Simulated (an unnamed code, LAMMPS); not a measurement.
# Settings and their price: liquid Al2O3 at 2400 K (105 atoms)

Density of this cell: 2.92 g/cm³. The cell holds 105 atoms: 42 Al and 63 O. Cell: a = 10.676 Å, b = 10.676 Å, c = 10.676 Å, α = 90.0°, β = 90.0°, γ = 90.0°. 105 atoms (42 Al, 63 O) placed at random at 2.92 g/cm³, melted at 4500 K for 20 ps at fixed volume with the Morse and Coulomb pair potential with partial charges (Pedone, Malavasi, Menziani, Cormack and Segre, J. Phys. Chem. B 110, 11780 (2006)). Snapshot at the end of a hold of 20 ps at 2400 K and fixed volume.

Geometry: as built.

Reference run: Kohn-Sham DFT, PBE, PAW (set soft_2), plane waves (unnamed code), cutoff 420 eV, Γ point, fermi-dirac smearing of 0.207 eV.

| Quantity | Value |
| --- | --- |
| r.m.s. force component | 2.735 eV/Å |
| pressure | 5.724 GPa |
| gap (highest filled to lowest empty level) | 1.466 eV |
| SCF cycles | 10 |
| time | 19 s on 4 threads of Arm Neoverse V2, shared host |

Variants, in no order:
A. functional HSE06
B. functional BLYP
C. cutoff 600 eV

**Question.** Rank the variants by how far their forces lie from the reference's, least first.

C, B, A.

```csv
variant,"Δ force, r.m.s. (meV/Å)",share of r.m.s. force (%)
C. cutoff 600 eV,0.762,0.0279
B. functional BLYP,64.6,2.36
A. functional HSE06,162,5.92
```

[Logs are printed without paths, hosts, clocks, repeated set-up lines and the standing remarks that a program may print on its own settings, such as how far it seeks lower states.]

[Hosts, paths, dates, database ids (printed as entryN), source tags and the programs' standing remarks are cut or masked in the printed files.]
